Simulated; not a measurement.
# MnCuO2 (Crednerite): parallel and opposed starts

A self-consistent run ends on one state, which hangs on the start. Several orders of MnCuO2 (Crednerite) are therefore started and their energies compared.

Main program and level: unnamed code; PBEsol with U = 4.8 eV on Cu d and U = 3.2 eV on Mn d; plane-wave spin-polarised DFT, collinear, default PAW files, self-consistent single point.

Most raw output is cut from this account.

The database entry behind the starting cell differs from later determinations by our own check (a about 1 % short, old inner coordinates), so it need not match the best structure at ambient conditions.

## (1) Set-up

The structure is monoclinic, space group C2/m (No. 12). Conventional cell: a = 5.530 Å, b = 2.884 Å, c = 5.898 Å, α = 90.00°, β = 104.60°, γ = 90.00°. Nearest to Mn lie 6 O at 1.79 to 2.24 Å. Nearest to Cu lie 2 O at 2.04 Å. O has 3 Mn at 1.79 to 2.24 Å and 1 Cu at 2.04 Å nearest. Farther neighbours and most contacts between anions are not listed.

## (2) Run 1 (ferro ++)

The first start has every moment pointing the same way.

input.yaml

```yaml
crystal:
  lattice:
    - [2.765, -1.442, 0.0]
    - [2.765, 1.442, 0.0]
    - [-1.4867050749, 0.0, 5.7075486875]
  atoms:
    - { symbol: Mn, position: [0.0, 0.0, 0.0], spin: 4.5 }
    - { symbol: Cu, position: [0.5, 0.5, 0.5], spin: 1.0 }
    - { symbol: O, position: [0.416, 0.416, 0.143] }
    - { symbol: O, position: [0.584, 0.584, 0.857] }
magnetization:
  spin_polarized: true
kpoints:
  mp_grid: { grid: [10, 10, 4] }
hamiltonian:
  xc: pbesol
  hubbard:
    sites:
      - { species: Cu, l: d, u_eff: 4.8 }
      - { species: Mn, l: d, u_eff: 3.2 }
scf:
  occupations: { method: fermi_dirac, width: 0.1 }
checkpoint:
  write: ground.run
  compress: false
  write_wavefunctions: false
  write_every: 100000
```

Run with:

```
dft run input.yaml --threads 2 --pin off --max-ram 5120MiB --backend cpu --events-out ev --progress --plain --runs-dir out
```

Wall time 22 s (2 threads of Arm Neoverse V1, shared host); peak memory 0.56 GiB.

Site moment by atom:

```
atom  site moment (μB)
 Mn1              3.06
 Cu2              0.02
  O3              0.05
  O4              0.05
```

The run ends ferromagnetic, with moments up to 3.06 μB; some typed moments fell under 0.15 μB.

## (3) Order 2, typed as antiferro q=(0,1/2,1/2) +−+−

Wavevectors q are in fractions of the reciprocal vectors of the first cell as typed.

Now an order with opposed moments, at the same cutoff and smearing.

To compare like with like, the orbital state of the lowest run so far is carried over.

The cell is doubled to 8 atoms to hold this order.

input.yaml

```yaml
crystal:
  lattice:
    - [2.765, -1.442, 0.0]
    - [5.53, 2.884, 0.0]
    - [1.2782949251, 1.442, 5.7075486875]
  atoms:
    - { symbol: Mn, position: [0.0, 0.0, 0.0], spin: 4.5 }
    - { symbol: Mn, position: [0.0, 0.5, 0.0], spin: -4.5 }
    - { symbol: Cu, position: [0.5, 0.0, 0.5], spin: 1.0 }
    - { symbol: Cu, position: [0.5, 0.5, 0.5], spin: -1.0 }
    - { symbol: O, position: [0.416, 0.1365, 0.143] }
    - { symbol: O, position: [0.416, 0.6365, 0.143] }
    - { symbol: O, position: [0.584, 0.8635, 0.857] }
    - { symbol: O, position: [0.584, 0.3635, 0.857] }
magnetization:
  spin_polarized: true
kpoints:
  mp_grid: { grid: [9, 5, 4] }
hamiltonian:
  xc: pbesol
  hubbard:
    occupation_matrices:
      a0_more:
        matrix:
          - [0.9881, 0.0038, 0.0, -0.0091, 0.0]
          - [0.0038, 0.9823, 0.0, 0.0167, 0.0]
          - [0.0, 0.0, 0.6576, 0.0, -0.2518]
          - [-0.0091, 0.0167, 0.0, 0.9665, 0.0]
          - [0.0, 0.0, -0.2518, 0.0, 0.798]
      a0_less:
        matrix:
          - [0.0779, 0.0021, 0.0, 0.0107, 0.0]
          - [0.0021, 0.1066, 0.0, -0.0345, 0.0]
          - [0.0, 0.0, 0.2277, 0.0, 0.1023]
          - [0.0107, -0.0345, 0.0, 0.1345, 0.0]
          - [0.0, 0.0, 0.1023, 0.0, 0.1724]
      a1_more:
        matrix:
          - [0.9218, -0.0048, 0.0, -0.0023, 0.0]
          - [-0.0048, 0.9976, 0.0, 0.0001, 0.0]
          - [0.0, 0.0, 0.9967, 0.0, 0.0003]
          - [-0.0023, 0.0001, 0.0, 0.9948, 0.0]
          - [0.0, 0.0, 0.0003, 0.0, 0.996]
      a1_less:
        matrix:
          - [0.9186, -0.0023, 0.0, -0.0013, 0.0]
          - [-0.0023, 0.9975, 0.0, 0.0001, 0.0]
          - [0.0, 0.0, 0.9971, 0.0, -0.0005]
          - [-0.0013, 0.0001, 0.0, 0.9945, 0.0]
          - [0.0, 0.0, -0.0005, 0.0, 0.9957]
    sites:
      - { site: 0, l: d, u_eff: 3.2, starting_ns: [{ spin: up, occupation_matrix: a0_more }, { spin: down, occupation_matrix: a0_less }] }
      - { site: 1, l: d, u_eff: 3.2, starting_ns: [{ spin: up, occupation_matrix: a0_less }, { spin: down, occupation_matrix: a0_more }] }
      - { site: 2, l: d, u_eff: 4.8, starting_ns: [{ spin: up, occupation_matrix: a1_more }, { spin: down, occupation_matrix: a1_less }] }
      - { site: 3, l: d, u_eff: 4.8, starting_ns: [{ spin: up, occupation_matrix: a1_less }, { spin: down, occupation_matrix: a1_more }] }
scf:
  occupations: { method: fermi_dirac, width: 0.1 }
  lower_state_search: "off"
checkpoint:
  write: ground.run
  compress: false
  write_wavefunctions: false
  write_every: 100000
```

Wall time 67 s (2 threads); peak memory 1.1 GiB.

Site moment by atom:

```
atom  site moment (μB)
 Mn1              2.99
 Mn2             -2.99
 Cu3              0.00
 Cu4              0.00
  O5              0.03
  O6             -0.03
  O7              0.03
  O8             -0.03
```

The run ends antiferromagnetic, with moments up to 2.99 μB; some typed moments fell under 0.15 μB, 27.4 meV an atom below the first run in free energy.

## (4) Start 3: antiferro q=(1/2,1/2,1/2) +−+−

The density is converged from the given moments; the state reached depends on that start.

The shells start from the occupation matrices of the lowest run so far, in the hope that the orders share one orbital state.

This order needs a doubled cell of 8 atoms.

This run holds the same structure in another cell (a 3.118 → 6.237 Å, b 6.237 → 5.530 Å, α 72.6 → 77.7°, β 85.6 → 72.6°, γ 55.1 → 27.5°).

input.yaml

```yaml
crystal:
  lattice:
    - [5.53, -2.884, 0.0]
    - [5.53, 0.0, 0.0]
    - [1.2782949251, -1.442, 5.7075486875]
  atoms:
    - { symbol: Mn, position: [0.0, 0.0, 0.0], spin: 4.5 }
    - { symbol: Mn, position: [0.5, 0.0, 0.0], spin: -4.5 }
    - { symbol: Cu, position: [0.75, 0.5, 0.5], spin: 1.0 }
    - { symbol: Cu, position: [0.25, 0.5, 0.5], spin: -1.0 }
    - { symbol: O, position: [0.9285, 0.416, 0.143] }
    - { symbol: O, position: [0.4285, 0.416, 0.143] }
    - { symbol: O, position: [0.5715, 0.584, 0.857] }
    - { symbol: O, position: [0.0715, 0.584, 0.857] }
magnetization:
  spin_polarized: true
kpoints:
  mp_grid: { grid: [9, 9, 9] }
hamiltonian:
  xc: pbesol
  hubbard:
    occupation_matrices:
      a0_more:
        matrix:
          - [0.9864, 0.0044, 0.0004, -0.0087, -0.0003]
          - [0.0044, 0.9798, -0.0024, 0.0167, -0.0039]
          - [0.0004, -0.0024, 0.6531, 0.0004, -0.2618]
          - [-0.0087, 0.0167, 0.0004, 0.9703, 0.0021]
          - [-0.0003, -0.0039, -0.2618, 0.0021, 0.7832]
      a0_less:
        matrix:
          - [0.0904, 0.0023, 0.0026, 0.0139, -0.0017]
          - [0.0023, 0.1151, -0.0045, -0.0294, 0.0007]
          - [0.0026, -0.0045, 0.2378, -0.0038, 0.0905]
          - [0.0139, -0.0294, -0.0038, 0.1548, 0.0035]
          - [-0.0017, 0.0007, 0.0905, 0.0035, 0.1783]
      a1_more:
        matrix:
          - [0.9188, -0.0049, 0.0002, -0.0018, 0.0]
          - [-0.0049, 0.9976, 0.0003, 0.0001, 0.0]
          - [0.0002, 0.0003, 0.9971, 0.0, -0.0001]
          - [-0.0018, 0.0001, 0.0, 0.9948, 0.0]
          - [0.0, 0.0, -0.0001, 0.0, 0.996]
      a1_less:
        matrix:
          - [0.9199, -0.0025, -0.0002, -0.0016, 0.0]
          - [-0.0025, 0.9978, -0.0003, 0.0, 0.0]
          - [-0.0002, -0.0003, 0.9971, -0.0001, -0.0001]
          - [-0.0016, 0.0, -0.0001, 0.9946, 0.0]
          - [0.0, 0.0, -0.0001, 0.0, 0.9958]
    sites:
      - { site: 0, l: d, u_eff: 3.2, starting_ns: [{ spin: up, occupation_matrix: a0_more }, { spin: down, occupation_matrix: a0_less }] }
      - { site: 1, l: d, u_eff: 3.2, starting_ns: [{ spin: up, occupation_matrix: a0_less }, { spin: down, occupation_matrix: a0_more }] }
      - { site: 2, l: d, u_eff: 4.8, starting_ns: [{ spin: up, occupation_matrix: a1_more }, { spin: down, occupation_matrix: a1_less }] }
      - { site: 3, l: d, u_eff: 4.8, starting_ns: [{ spin: up, occupation_matrix: a1_less }, { spin: down, occupation_matrix: a1_more }] }
scf:
  occupations: { method: fermi_dirac, width: 0.1 }
  lower_state_search: "off"
checkpoint:
  write: ground.run
  compress: false
  write_wavefunctions: false
  write_every: 100000
```

It took 3.8 min on 2 threads; peak memory 2.7 GiB; 7.2 min of CPU time.

Site moment by atom:

```
atom  site moment (μB)
 Mn1              3.02
 Mn2             -3.02
 Cu3              0.00
 Cu4              0.00
  O5              0.03
  O6             -0.03
  O7             -0.03
  O8              0.03
```

The run ends antiferromagnetic, with moments up to 3.02 μB; some typed moments fell under 0.15 μB, 8.03 meV an atom below the first run in free energy.

## (5) Run 4 (antiferro q=(0,1/2,1/2) +−−+)

A self-consistent run from these starting moments shows which magnetic state they lead to.

To compare like with like, the orbital state of the lowest run so far is carried over.

This order needs a doubled cell of 8 atoms.

Edit input.yaml of step 4 so:

```diff
@@ -2,14 +2,14 @@
   lattice:
-    - [5.53, -2.884, 0.0]
-    - [5.53, 0.0, 0.0]
-    - [1.2782949251, -1.442, 5.7075486875]
+    - [2.765, -1.442, 0.0]
+    - [5.53, 2.884, 0.0]
+    - [1.2782949251, 1.442, 5.7075486875]
   atoms:
     - { symbol: Mn, position: [0.0, 0.0, 0.0], spin: 4.5 }
-    - { symbol: Mn, position: [0.5, 0.0, 0.0], spin: -4.5 }
-    - { symbol: Cu, position: [0.75, 0.5, 0.5], spin: 1.0 }
-    - { symbol: Cu, position: [0.25, 0.5, 0.5], spin: -1.0 }
-    - { symbol: O, position: [0.9285, 0.416, 0.143] }
-    - { symbol: O, position: [0.4285, 0.416, 0.143] }
-    - { symbol: O, position: [0.5715, 0.584, 0.857] }
-    - { symbol: O, position: [0.0715, 0.584, 0.857] }
+    - { symbol: Mn, position: [0.0, 0.5, 0.0], spin: -4.5 }
+    - { symbol: Cu, position: [0.5, 0.0, 0.5], spin: -1.0 }
+    - { symbol: Cu, position: [0.5, 0.5, 0.5], spin: 1.0 }
+    - { symbol: O, position: [0.416, 0.1365, 0.143] }
+    - { symbol: O, position: [0.416, 0.6365, 0.143] }
+    - { symbol: O, position: [0.584, 0.8635, 0.857] }
+    - { symbol: O, position: [0.584, 0.3635, 0.857] }
 magnetization:
@@ -17,3 +17,3 @@
 kpoints:
-  mp_grid: { grid: [9, 9, 9] }
+  mp_grid: { grid: [9, 5, 4] }
 hamiltonian:
@@ -53,4 +53,4 @@
       - { site: 1, l: d, u_eff: 3.2, starting_ns: [{ spin: up, occupation_matrix: a0_less }, { spin: down, occupation_matrix: a0_more }] }
-      - { site: 2, l: d, u_eff: 4.8, starting_ns: [{ spin: up, occupation_matrix: a1_more }, { spin: down, occupation_matrix: a1_less }] }
-      - { site: 3, l: d, u_eff: 4.8, starting_ns: [{ spin: up, occupation_matrix: a1_less }, { spin: down, occupation_matrix: a1_more }] }
+      - { site: 2, l: d, u_eff: 4.8, starting_ns: [{ spin: up, occupation_matrix: a1_less }, { spin: down, occupation_matrix: a1_more }] }
+      - { site: 3, l: d, u_eff: 4.8, starting_ns: [{ spin: up, occupation_matrix: a1_more }, { spin: down, occupation_matrix: a1_less }] }
 scf:
```

Run time: 70 s. Hardware: 2 threads; peak memory 1.1 GiB.

The run ends antiferromagnetic, with moments up to 2.99 μB; some typed moments fell under 0.15 μB, 27.4 meV an atom below the first run in free energy.

## (6) Order 5, typed as antiferro q=(0,1/2,0) +−+−

The shells start from the occupation matrices of the lowest run so far, in the hope that the orders share one orbital state.

This order needs a doubled cell of 8 atoms.

This run holds the same structure in another cell (c 6.024 → 5.898 Å, α 72.6 → 102.9°, β 85.6 → 102.9°).

Edit input.yaml of step 5 so:

```diff
@@ -4,3 +4,3 @@
     - [5.53, 2.884, 0.0]
-    - [1.2782949251, 1.442, 5.7075486875]
+    - [-1.4867050749, 0.0, 5.7075486875]
   atoms:
@@ -8,8 +8,8 @@
     - { symbol: Mn, position: [0.0, 0.5, 0.0], spin: -4.5 }
-    - { symbol: Cu, position: [0.5, 0.0, 0.5], spin: -1.0 }
-    - { symbol: Cu, position: [0.5, 0.5, 0.5], spin: 1.0 }
-    - { symbol: O, position: [0.416, 0.1365, 0.143] }
-    - { symbol: O, position: [0.416, 0.6365, 0.143] }
-    - { symbol: O, position: [0.584, 0.8635, 0.857] }
-    - { symbol: O, position: [0.584, 0.3635, 0.857] }
+    - { symbol: Cu, position: [0.5, 0.25, 0.5], spin: 1.0 }
+    - { symbol: Cu, position: [0.5, 0.75, 0.5], spin: -1.0 }
+    - { symbol: O, position: [0.416, 0.208, 0.143] }
+    - { symbol: O, position: [0.416, 0.708, 0.143] }
+    - { symbol: O, position: [0.584, 0.292, 0.857] }
+    - { symbol: O, position: [0.584, 0.792, 0.857] }
 magnetization:
@@ -17,3 +17,3 @@
 kpoints:
-  mp_grid: { grid: [9, 5, 4] }
+  mp_grid: { grid: [10, 5, 4] }
 hamiltonian:
@@ -53,4 +53,4 @@
       - { site: 1, l: d, u_eff: 3.2, starting_ns: [{ spin: up, occupation_matrix: a0_less }, { spin: down, occupation_matrix: a0_more }] }
-      - { site: 2, l: d, u_eff: 4.8, starting_ns: [{ spin: up, occupation_matrix: a1_less }, { spin: down, occupation_matrix: a1_more }] }
-      - { site: 3, l: d, u_eff: 4.8, starting_ns: [{ spin: up, occupation_matrix: a1_more }, { spin: down, occupation_matrix: a1_less }] }
+      - { site: 2, l: d, u_eff: 4.8, starting_ns: [{ spin: up, occupation_matrix: a1_more }, { spin: down, occupation_matrix: a1_less }] }
+      - { site: 3, l: d, u_eff: 4.8, starting_ns: [{ spin: up, occupation_matrix: a1_less }, { spin: down, occupation_matrix: a1_more }] }
 scf:
```

It took 2.2 min on 2 threads; peak memory 1.1 GiB.

The run ends antiferromagnetic, with moments up to 2.99 μB; some typed moments fell under 0.15 μB, 27.2 meV an atom below the first run in free energy.

## (7) Run 6 (antiferro q=(0,1/2,1/2) +−+−)

The same order again, its shells started from the orbital state of the lowest run.

Edit input.yaml of step 6 so:

```diff
@@ -4,3 +4,3 @@
     - [5.53, 2.884, 0.0]
-    - [-1.4867050749, 0.0, 5.7075486875]
+    - [1.2782949251, 1.442, 5.7075486875]
   atoms:
@@ -8,8 +8,8 @@
     - { symbol: Mn, position: [0.0, 0.5, 0.0], spin: -4.5 }
-    - { symbol: Cu, position: [0.5, 0.25, 0.5], spin: 1.0 }
-    - { symbol: Cu, position: [0.5, 0.75, 0.5], spin: -1.0 }
-    - { symbol: O, position: [0.416, 0.208, 0.143] }
-    - { symbol: O, position: [0.416, 0.708, 0.143] }
-    - { symbol: O, position: [0.584, 0.292, 0.857] }
-    - { symbol: O, position: [0.584, 0.792, 0.857] }
+    - { symbol: Cu, position: [0.5, 0.0, 0.5], spin: 1.0 }
+    - { symbol: Cu, position: [0.5, 0.5, 0.5], spin: -1.0 }
+    - { symbol: O, position: [0.416, 0.1365, 0.143] }
+    - { symbol: O, position: [0.416, 0.6365, 0.143] }
+    - { symbol: O, position: [0.584, 0.8635, 0.857] }
+    - { symbol: O, position: [0.584, 0.3635, 0.857] }
 magnetization:
@@ -17,3 +17,3 @@
 kpoints:
-  mp_grid: { grid: [10, 5, 4] }
+  mp_grid: { grid: [9, 5, 4] }
 hamiltonian:
```

It took 68 s on 2 threads; peak memory 1.1 GiB.

The run ends antiferromagnetic, with moments up to 2.99 μB; some typed moments fell under 0.15 μB, 27.4 meV an atom below the first run in free energy.

It ends on the same state as the earlier run of this order.

(Continued in part 2 of 2.)

[Logs and program files are shortened in this print: banners, set-up blocks, solver, clock and traceback lines can be left out without a mark of their own.]

[Logs are printed without paths, hosts, clocks, repeated set-up lines and the standing remarks that a program may print on its own settings, such as how far it seeks lower states.]

[Hosts, paths, dates, database ids (printed as entryN), source tags and the programs' standing remarks are cut or masked in the printed files.]

[Where a cell is said to come from a database of computed structures, the database is the Materials Project.]
